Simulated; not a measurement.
## Te2Pt (Moncheite, P-3m1): phonons and vibrational spectra

How does Te2Pt (Moncheite, P-3m1) vibrate, and is this structure a minimum?

Calculated with an electronic-structure code; DFT PBEsol, scalar-relativistic, plane waves, PAW; PAW set soft_1.

The experiments to compare with:

“Transport properties of semimetallic transition metal dichalcogenides” (2018, arxiv:1807.08227) reports for PtTe2, trigonal 1T, by single-crystal X-ray diffraction (small single crystal): lattice constant a 4.0257 Å [measurement temperature not stated]; lattice constant c 5.2235 Å [measurement temperature not stated].

For PtTe2, CdI2-type (1T) (self-flux grown single crystal, 300 K), “Experimental evidence of type-II Dirac fermions in PtSe2” (2017, arxiv:1703.04242) gives, by Raman spectroscopy: Raman mode (Eg, in-plane Te vibration) 110 cm⁻¹; Raman mode (A1g, out-of-plane Te vibration) 157 cm⁻¹.

The database entry behind the starting cell differs from later determinations by our own check (about 0.4 % short, ideal inner coordinate), so it need not match the best structure at ambient conditions.

### 1. The structure

Symmetry: P-3m1, No. 164, trigonal system. Conventional cell: a = 4.010 Å, b = 4.010 Å, c = 5.201 Å, α = 90.00°, β = 90.00°, γ = 120.00°. Nearest to Te lie 3 Pt at 2.66 Å. Pt has 6 Te at 2.66 Å nearest. Farther neighbours and most contacts between anions are not listed.

### 2. Coarse relaxation

A rough relaxation comes first, because large forces or stress need no tight tolerances yet.

Contents of input.yaml:

```yaml
crystal:
  lattice:
    - [4.01, 0.0, 0.0]
    - [-2.005, 3.4727618692, 0.0]
    - [0.0, 0.0, 5.201]
  atoms:
    - { symbol: Te, position: [0.3333333333, 0.6666666667, 0.25] }
    - { symbol: Te, position: [0.6666666667, 0.3333333333, 0.75] }
    - { symbol: Pt, position: [0.0, 0.0, 0.0] }
kpoints:
  mp_grid: { grid: [6, 6, 4] }
hamiltonian:
  xc: pbesol
  pseudopotentials: { kind: paw, paw: { folder: soft_1 }, xc_functional: pbe }
scf:
  occupations: { method: gaussian, width: 0.1 }
output:
  forces: true
  stress: true
  eigenvalues: true
relax:
  adjacent_minimum: "off"
  f_tol: 0.05
  max_steps: 80
  cell: { stress_tol: 0.5 }
```

Started as:

```sh
$ dft run input.yaml --threads 4 --pin off --max-ram 8192MiB --backend cpu --events-out ev --progress --plain --runs-dir out
```

Numbers of over 12 decimals in the logs are rounded to 6 here.

Log:

```text
The last accepted step is kept in <dir> (removed where the run ends without a failure and the disk answers)
Engine: dft, x86_64-unknown-linux-gnu
Pseudopotentials: kind: paw
Pseudopotential: Te, paw, valence charge 16, recommended cutoff 420 eV (normal), soft_1/Te.paw
Pseudopotential: Pt, paw, valence charge 18, recommended cutoff 420 eV (normal), soft_1/Pt.paw
Functional definition: PBEsol
  exchange = pbesol_x
  correlation = pbesol_c
Crystal: 3 atoms, lattice volume = 72.428 Å³
[...]
--- Relaxed structure (4 steps of the walk, 3 accepted, 1 SCFs on fresh bases) ---
  F+E_penalty+E_count = -26189.81692295 eV   max|allowed force component| = 1.850e-2 eV/Å   (the final SCF, on the basis selected at the relaxed cell)
  cell:  # Å, volume = 73.1003 Å³
    - [4.038051, 0, 0]
    - [-2.019025, 3.497054, 2.961696582653912e-19]
    - [0, 4.435600397209366e-19, 5.176604]
  atoms:
    - { symbol: Te, position: [0.333333, 0.666667, 0.261000] }
    - { symbol: Te, position: [0.666667, 0.333333, 0.739000] }
    - { symbol: Pt, position: [0, 0, 0] }
[key lines of the parts left out:]
P = ⅓ Tr σ = -0.0708 GPa (-0.708 kbar)
```

The job ended after 11 s (4 threads of AMD EPYC (Zen 3), shared host; peak memory 0.42 GiB; 32 s of CPU time).

Step by step:

```
step  energy less that of the first step (eV)  largest force component (eV/Å)  pressure (GPa)  volume (Å³)
   1                                   0.0000                          0.7887            4.01        72.43
   2                                   0.1580                          1.2667           -4.81        73.59
   3                                  -0.0484                          0.1979           -0.95        73.41
   4                                  -0.0522                          0.0184           -0.07        73.10
   5                                  -0.0524                          0.0185           -0.07        73.10
```

The log counts 1 steps on a newly chosen plane-wave basis, not all of them marked here; energy and pressure can jump at such steps. Relaxation step 2 was tried and not accepted.

The run keeps the 12 symmetry operations that it works with, so distortions that break them were not tested.

```
conventional cell, symmetrised  before  after  change
                         a (Å)   4.010  4.038  +0.7 %
                         b (Å)   4.010  4.038  +0.7 %
                         c (Å)   5.201  5.177  -0.5 %
              volume (Å³/atom)   24.14  24.37  +0.9 %
```

The atoms that moved most (Å, as changes of fractional coordinates times the final cell):

```
atom     dx     dy      dz  length
 Te2  0.000  0.000  -0.057   0.057
 Te1  0.000  0.000   0.057   0.057
```

Final coordinates:

```xyz
3
Lattice="4.0381 0.0000 0.0000 -2.0190 3.4971 0.0000 0.0000 0.0000 5.1766" Properties=species:S:1:pos:R:3 pbc="T T T"
Te    0.0000    2.3314    1.3511
Te    2.0190    1.1657    3.8255
Pt    0.0000    0.0000    0.0000
```

Numbers from this step:

- pressure: -0.07081 GPa
- volume per atom: 24.37 Å³
- gap on the k-mesh: 0 eV

In this step the volume went from 24.14 to 24.37 Å³/atom.

### 3. Bringing the structure to rest

Harmonic phonons are second derivatives at a point where the forces vanish, and they are wanted at zero stress, so atoms and cell are relaxed first.

input.yaml, the sections that differ from step 2:

```yaml
crystal:
  lattice:
    - [4.0380505046, 0.0, 0.0]
    - [-2.0190252523, 3.4970543187, 0.0]
    - [0.0, 0.0, 5.1766039867]
  atoms:
    - { symbol: Te, position: [0.3333333333, 0.6666666667, 0.2609995097] }
    - { symbol: Te, position: [0.6666666667, 0.3333333333, 0.7390004903] }
    - { symbol: Pt, position: [0.0, 0.0, 0.0] }
kpoints:
  mp_grid: { grid: [15, 15, 10] }
output:
  forces: true
  stress: true
  eigenvalues: true
  write_density: true
  write_potential: true
  elf: true
  volumetric_format: npy
relax:
  adjacent_minimum: "off"
  f_tol: 0.005
  max_steps: 80
  cell: { stress_tol: 0.05 }
# hamiltonian, scf: as in step 2
```

Log:

```text
[...]
Crystal: 3 atoms, lattice volume = 73.100 Å³
Basis set: ecut = 420 eV, 1409 PW (Γ), exchange–correlation on 54×54×72 points (8 copies of the dense FFT grid, shifted against one another)
Bands: 30, of which v1, the nominal top of the filled ones, is band 25 counted from 1 (24 counted from 0)
Symmetry: 12 space group operations
[...]
k-points: 238 of 2250
[...]
SCF iter   1: F=—  HF=-26190.867645 eV  |F-HF|=—  |Δ(HF+E_count)|=         —  Δρ=7.90e-2  dr2=6.09e0  ethr=3.10e-3  ⟨swp⟩=7.6  Hψ=33175  notcnv=0
[...]
SCF iter   5: F=—  HF=-26189.817790 eV  |F-HF|=—  |Δ(HF+E_count)|=   4.35e-6  Δρ=2.18e-4  dr2=6.19e-5  ethr=8.79e-7  ⟨swp⟩=2.9  Hψ=12622  notcnv=0  defer=149
[...]
SCF iter   2: F=—  HF=-26189.818426 eV  |F-HF|=—  |Δ(HF+E_count)|=   3.77e-6  Δρ=6.34e-6  dr2=5.65e-9  ethr=4.27e-11  ⟨swp⟩=3.0  Hψ=15156  notcnv=0
[...]
SCF iter   5: F=-26189.818426 eV  HF=-26189.818426 eV  |F-HF|=7.28e-12  |Δ(HF+E_count)|=  1.46e-11  Δρ=7.48e-8  dr2=4.30e-12  ethr=1.00e-12  ⟨swp⟩=6.0  Hψ=30254  notcnv=0
SCF 5 converged in 5 iterations: F = -26189.818426 eV  dr2 = 4.30e-12
relax step   5: F+E_penalty+E_count = -26189.81842604 eV  Δ(F+E_penalty+E_count) = +9.629e-5 eV  max|allowed force component| = 3.331e-4 eV/Å  Δτ_max = 0.0000 Å  P = -0.008 GPa  Ω = 72.780 Å³  stress off target by 9.03e-3 GPa  SCF on the basis re-selected at this cell (its energy is not comparable with the rows above)  (5 SCF iters)
basis re-selected at this cell: Δ(F+E_penalty+E_count) = +9.629e-5 eV, ΔP = +0.000 GPa vs the last step (what re-selecting the basis moved, of the pressure what is left beyond the Pulay correction that the steps carried, after the strain that the cell walked since its last selection, with what the two solves' SCF thresholds leave and, on support functions, any second-order correction that the steps lacked; it is no measure of the basis error at this ecutwfc). The dense FFT grid was sized anew with the basis: this SCF ran on 30×30×36 points, the steps before it on 27×27×36, so part of this shift can come from that change (see relax.cell in the input reference). [rest of the remark cut]
SCF converged after 5 iterations
Free energy (F): -26189.818426 eV
[...]
Internal energy: -26189.811299 eV  (E = F + TS)
E sigma→0 (E₀):  -26189.814862 eV
Entropy (-TS):   -0.007127 eV (-2.376 meV/atom)
Fermi energy:    13.760788 eV
[...]
--- Forces (eV/Å), atoms counted from 1 ---
  atom   1  Te    -0.00000000    -0.00000000    -0.00033309
  atom   2  Te     0.00000000     0.00000000     0.00033309
  atom   3  Pt    -0.00000000     0.00000000     0.00000000
  max |Σ_I F_I| component: 2.31e-18 eV/Å
--- Stress (GPa, compression-positive) ---
       -0.007303       0.000000       0.000000
        0.000000      -0.007303      -0.000000
        0.000000      -0.000000      -0.009030
  P = ⅓ Tr σ = -0.0079 GPa (-0.079 kbar)
--- Band table (eV; the first three rows and the last of 238) ---
  k-point 0: bands = [... 21 lower, 11.1108, 13.2696, 13.2696, 14.6687, 14.6687, 15.3565, 16.3011, 17.9247, ... 1 higher]
  k-point 1: bands = [... 21 lower, 11.1231, 13.1645, 13.1645, 14.8108, 14.8108, 15.0385, 16.3934, 18.1595, ... 1 higher]
  k-point 2: bands = [... 21 lower, 11.1610, 12.9410, 12.9410, 14.3277, 15.1437, 15.1437, 16.6710, 18.6261, ... 1 higher]
  k-point 237: bands = [... 21 lower, 9.7532, 10.2994, 11.0768, 11.0768, 16.3659, 16.3659, 19.6068, 20.5822, ... 1 higher]
--- Relaxed structure (4 steps of the walk, 3 accepted, 1 SCFs on fresh bases) ---
[...]
cell:  # Å, volume = 72.7795 Å³
    - [4.044230, 0.0, -1.762780183983595e-18]
    - [-2.022115, 3.502406, 8.813900919917971e-19]
    - [-2.2598070325650924e-18, 0, 5.138150]
  atoms:
    - { symbol: Te, position: [0.333333, 0.666667, 0.262034] }
    - { symbol: Te, position: [0.666667, 0.333333, 0.737966] }
    - { symbol: Pt, position: [0, 0, 0.0] }
```

Run time: 63 s. Hardware: 4 threads; peak memory 0.72 GiB.

Relaxation path:

```
step  energy less that of the first step (eV)  largest force component (eV/Å)  pressure (GPa)  volume (Å³)
   1                                   0.0000                          0.0050           -0.07        73.10
   2                                  -0.0006                          0.0291            0.08        72.57
   3                                   0.0007                          0.0870            0.04        72.89
   4                                  -0.0007                          0.0004           -0.01        72.78
  5*                                  -0.0006                          0.0003           -0.01        72.78
```

Relaxation steps marked * repeat the geometry before them on a plane-wave basis chosen anew for their cell, so energy and pressure can jump there. Relaxation step 3 was tried and not accepted.

The run keeps the 12 symmetry operations that it works with, so distortions that break them were not tested.

```
conventional cell, symmetrised  before  after  change
                         a (Å)   4.038  4.044  +0.2 %
                         b (Å)   4.038  4.044  +0.2 %
                         c (Å)   5.177  5.138  -0.7 %
              volume (Å³/atom)   24.37  24.26  -0.4 %
```

Final coordinates:

```xyz
3
Lattice="4.0442 0.0000 0.0000 -2.0221 3.5024 0.0000 0.0000 0.0000 5.1381" Properties=species:S:1:pos:R:3 pbc="T T T"
Te    0.0000    2.3349    1.3464
Te    2.0221    1.1675    3.7918
Pt    0.0000    0.0000    0.0000
```

Numbers from this step:

| Item | Value |
| --- | --- |
| pressure | -0.007879 GPa |
| volume per atom | 24.26 Å³ |

Electrostatic potential energy in the ac plane at fractional y = 0.333, with atoms of Te within 0.2 Å of it. With pseudopotentials it is smooth inside the atoms' cores, unlike the true potential.

Values in eV, 17 rows by 14 columns, each cell a mean:
```
 13  12  11  11  13  13  12   9   4   1   3   7  12  13
 13  13  13  13  13  13   8  -3 -15 -18 -16  -9   6  11
 13  15  15  15  14  11  -3 -19 -12  -1  -8 -20  -8   7
 13  15  16  16  14   9 -11 -18   9  17  13  -9 -16   3
 13  16  17  16  14   9 -12 -17  13  17  15  -6 -17   3
 14  16  17  16  15  11  -5 -19  -6   6  -2 -17 -11   6
 15  16  17  17  15  13   6  -7 -18 -19 -19 -13   3  11
 16  16  16  16  16  15  12   8   1  -3  -1   5  11  14
 16  16  16  16  16  16  15  14  12  12  12  13  15  15
 15  14  14  14  15  15  16  16  16  16  16  16  16  16
 13  12  11  11  13  14  16  16  17  17  17  17  16  15
 12  10   9   9  11  14  15  16  17  17  17  17  16  14
 12   9   8   9  11  13  15  16  17  17  17  17  16  14
 12  10   9   9  12  14  16  16  17  17  17  17  16  15
 13  11  10  10  12  14  16  16  17  17  17  17  16  15
 13  11  10  10  12  14  15  16  16  16  16  16  16  15
 13  11  10  10  12  14  15  14  13  13  13  14  15  14
```
Columns run along a (4.0 Å; values clipped at the 3rd and 97th percentile), rows up along c (5.1 Å). Atoms in or near the plane, at fractional coordinates: Te at (0.67, 0.74).

ELF in the ac plane at fractional y = 0.333, with atoms of Te within 0.2 Å of it. It is the smooth field of the valence electrons, not physical close to the nuclei.

Values, 17 rows by 14 columns, each cell a mean:
```
0.29 0.29 0.30 0.29 0.29 0.33 0.42 0.45 0.42 0.40 0.41 0.44 0.43 0.36
0.34 0.29 0.29 0.29 0.32 0.42 0.51 0.46 0.37 0.34 0.36 0.42 0.50 0.47
0.42 0.30 0.26 0.27 0.38 0.51 0.49 0.37 0.19 0.12 0.17 0.29 0.46 0.53
0.45 0.29 0.21 0.24 0.41 0.53 0.45 0.28 0.07 0.04 0.05 0.18 0.42 0.53
0.45 0.24 0.14 0.18 0.39 0.53 0.46 0.28 0.06 0.04 0.04 0.17 0.43 0.52
0.39 0.18 0.09 0.12 0.33 0.52 0.51 0.39 0.17 0.10 0.14 0.30 0.50 0.55
0.28 0.12 0.07 0.09 0.23 0.45 0.58 0.54 0.44 0.37 0.41 0.50 0.58 0.54
0.19 0.13 0.12 0.12 0.17 0.30 0.54 0.62 0.61 0.59 0.60 0.62 0.57 0.40
0.19 0.24 0.29 0.27 0.20 0.20 0.32 0.49 0.63 0.66 0.64 0.56 0.37 0.23
0.32 0.43 0.50 0.47 0.35 0.24 0.18 0.22 0.33 0.39 0.35 0.26 0.18 0.20
0.45 0.54 0.57 0.56 0.48 0.34 0.17 0.11 0.10 0.12 0.11 0.10 0.14 0.26
0.51 0.56 0.57 0.57 0.53 0.42 0.21 0.09 0.05 0.04 0.04 0.07 0.17 0.34
0.52 0.57 0.59 0.58 0.54 0.44 0.23 0.10 0.04 0.02 0.03 0.07 0.19 0.36
0.49 0.56 0.59 0.58 0.52 0.41 0.23 0.11 0.04 0.03 0.04 0.07 0.19 0.34
0.42 0.48 0.50 0.49 0.44 0.35 0.20 0.12 0.06 0.05 0.05 0.09 0.18 0.29
0.32 0.34 0.35 0.35 0.33 0.28 0.20 0.16 0.14 0.13 0.13 0.15 0.19 0.25
0.28 0.29 0.30 0.30 0.28 0.27 0.26 0.28 0.29 0.30 0.29 0.28 0.26 0.26
```
Columns run along a (4.0 Å), rows up along c (5.1 Å). Atoms in or near the plane, at fractional coordinates: Te at (0.67, 0.74).

Valence density in the ac plane at fractional y = 0.333, with atoms of Te within 0.2 Å of it. It is the smooth field of the valence electrons, not physical close to the nuclei.

Ten steps, logarithmic in the rise over the least value, from '_' (0 e/Å³) to '@' (16 e/Å³), each cell a mean:
```
::::::::::....::::::::::::..
....::::..::::--======--::::
..........::--==##%%##++--::
..........::--**%%@@@@##==::
..______..::--**@@@@@@##==::
..______....--++##%%%%**--::
__________..::--==++++==::..
__________....::::----::....
____________..............__
__........__________________
............________________
..::::::....______________..
..::::::::..______________..
::::::::::..______________..
::::::::::..______________..
::::::::::....__________....
::::::::::..................
```
Columns run along a (4.0 Å), rows up along c (5.1 Å). Atoms in or near the plane, at fractional coordinates: Te at (0.67, 0.74).

In this step the volume went from 24.37 to 24.26 Å³/atom.

### 4. Relaxing to small forces for the phonons

Phonons need a cell at rest on their own settings, so the relaxation is repeated with tight tolerances on forces and stress, using the mesh and the filling of the phonon run that follows.

input.yaml, the sections that differ from step 3:

```yaml
crystal:
  lattice:
    - [4.044230411, 0.0, 0.0]
    - [-2.0221152055, 3.5024062747, 0.0]
    - [0.0, 0.0, 5.1381498189]
  atoms:
    - { symbol: Te, position: [0.3333333333, 0.6666666667, 0.2620343794] }
    - { symbol: Te, position: [0.6666666667, 0.3333333333, 0.7379656206] }
    - { symbol: Pt, position: [0.0, 0.0, 0.0] }
scf:
  occupations: { method: methfessel_paxton, width: 0.2 }
output:
  forces: true
  stress: true
  eigenvalues: true
relax:
  adjacent_minimum: "off"
  f_tol: 0.001
  max_steps: 60
  cell: { stress_tol: 0.01 }
# kpoints, hamiltonian: as in step 3
```

Log:

```text
[...]
Crystal: 3 atoms, lattice volume = 72.780 Å³
Basis set: ecut = 420 eV, 1409 PW (Γ), exchange–correlation on 60×60×72 points (8 copies of the dense FFT grid, shifted against one another)
Bands: 30, of which v1, the nominal top of the filled ones, is band 25 counted from 1 (24 counted from 0)
Symmetry: 12 space group operations
[...]
k-points: 238 of 2250
[...]
--- Relaxed structure (3 steps of the walk, 2 accepted, 1 SCFs on fresh bases) ---
[...]
cell:  # Å, volume = 72.7819 Å³
    - [4.044282, 0, 0]
    - [-2.022141, 3.502451, 0]
    - [0, 0, 5.138184]
  atoms:
    - { symbol: Te, position: [0.333333, 0.666667, 0.261961] }
    - { symbol: Te, position: [0.666667, 0.333333, 0.738039] }
    - { symbol: Pt, position: [0, 0, 0] }
[key lines of the parts left out:]
SCF converged after 8 iterations
Free energy (F): -26189.815504 eV
Fermi energy:    13.763599 eV
P = ⅓ Tr σ = -0.0002 GPa (-0.002 kbar)
```

Elapsed: 54 s, on 4 threads; peak memory 0.72 GiB; 3.3 min of CPU time.

Little changed from the start: no atom moved by 0.005 Å and no cell edge by 0.1 %.

This step gave:

- pressure: -1.96e-4 GPa

The largest force component left is 0.012 meV/Å and the pressure is 0.000 GPa, within the tolerances set. The cell now holds 24.26 Å³/atom.

[end of part 1 of 2]

[Logs are printed without paths, hosts, clocks, repeated set-up lines and the standing remarks that a program may print on its own settings, such as how far it seeks lower states.]

[Hosts, paths, dates, database ids (printed as entryN), source tags and the programs' standing remarks are cut or masked in the printed files.]
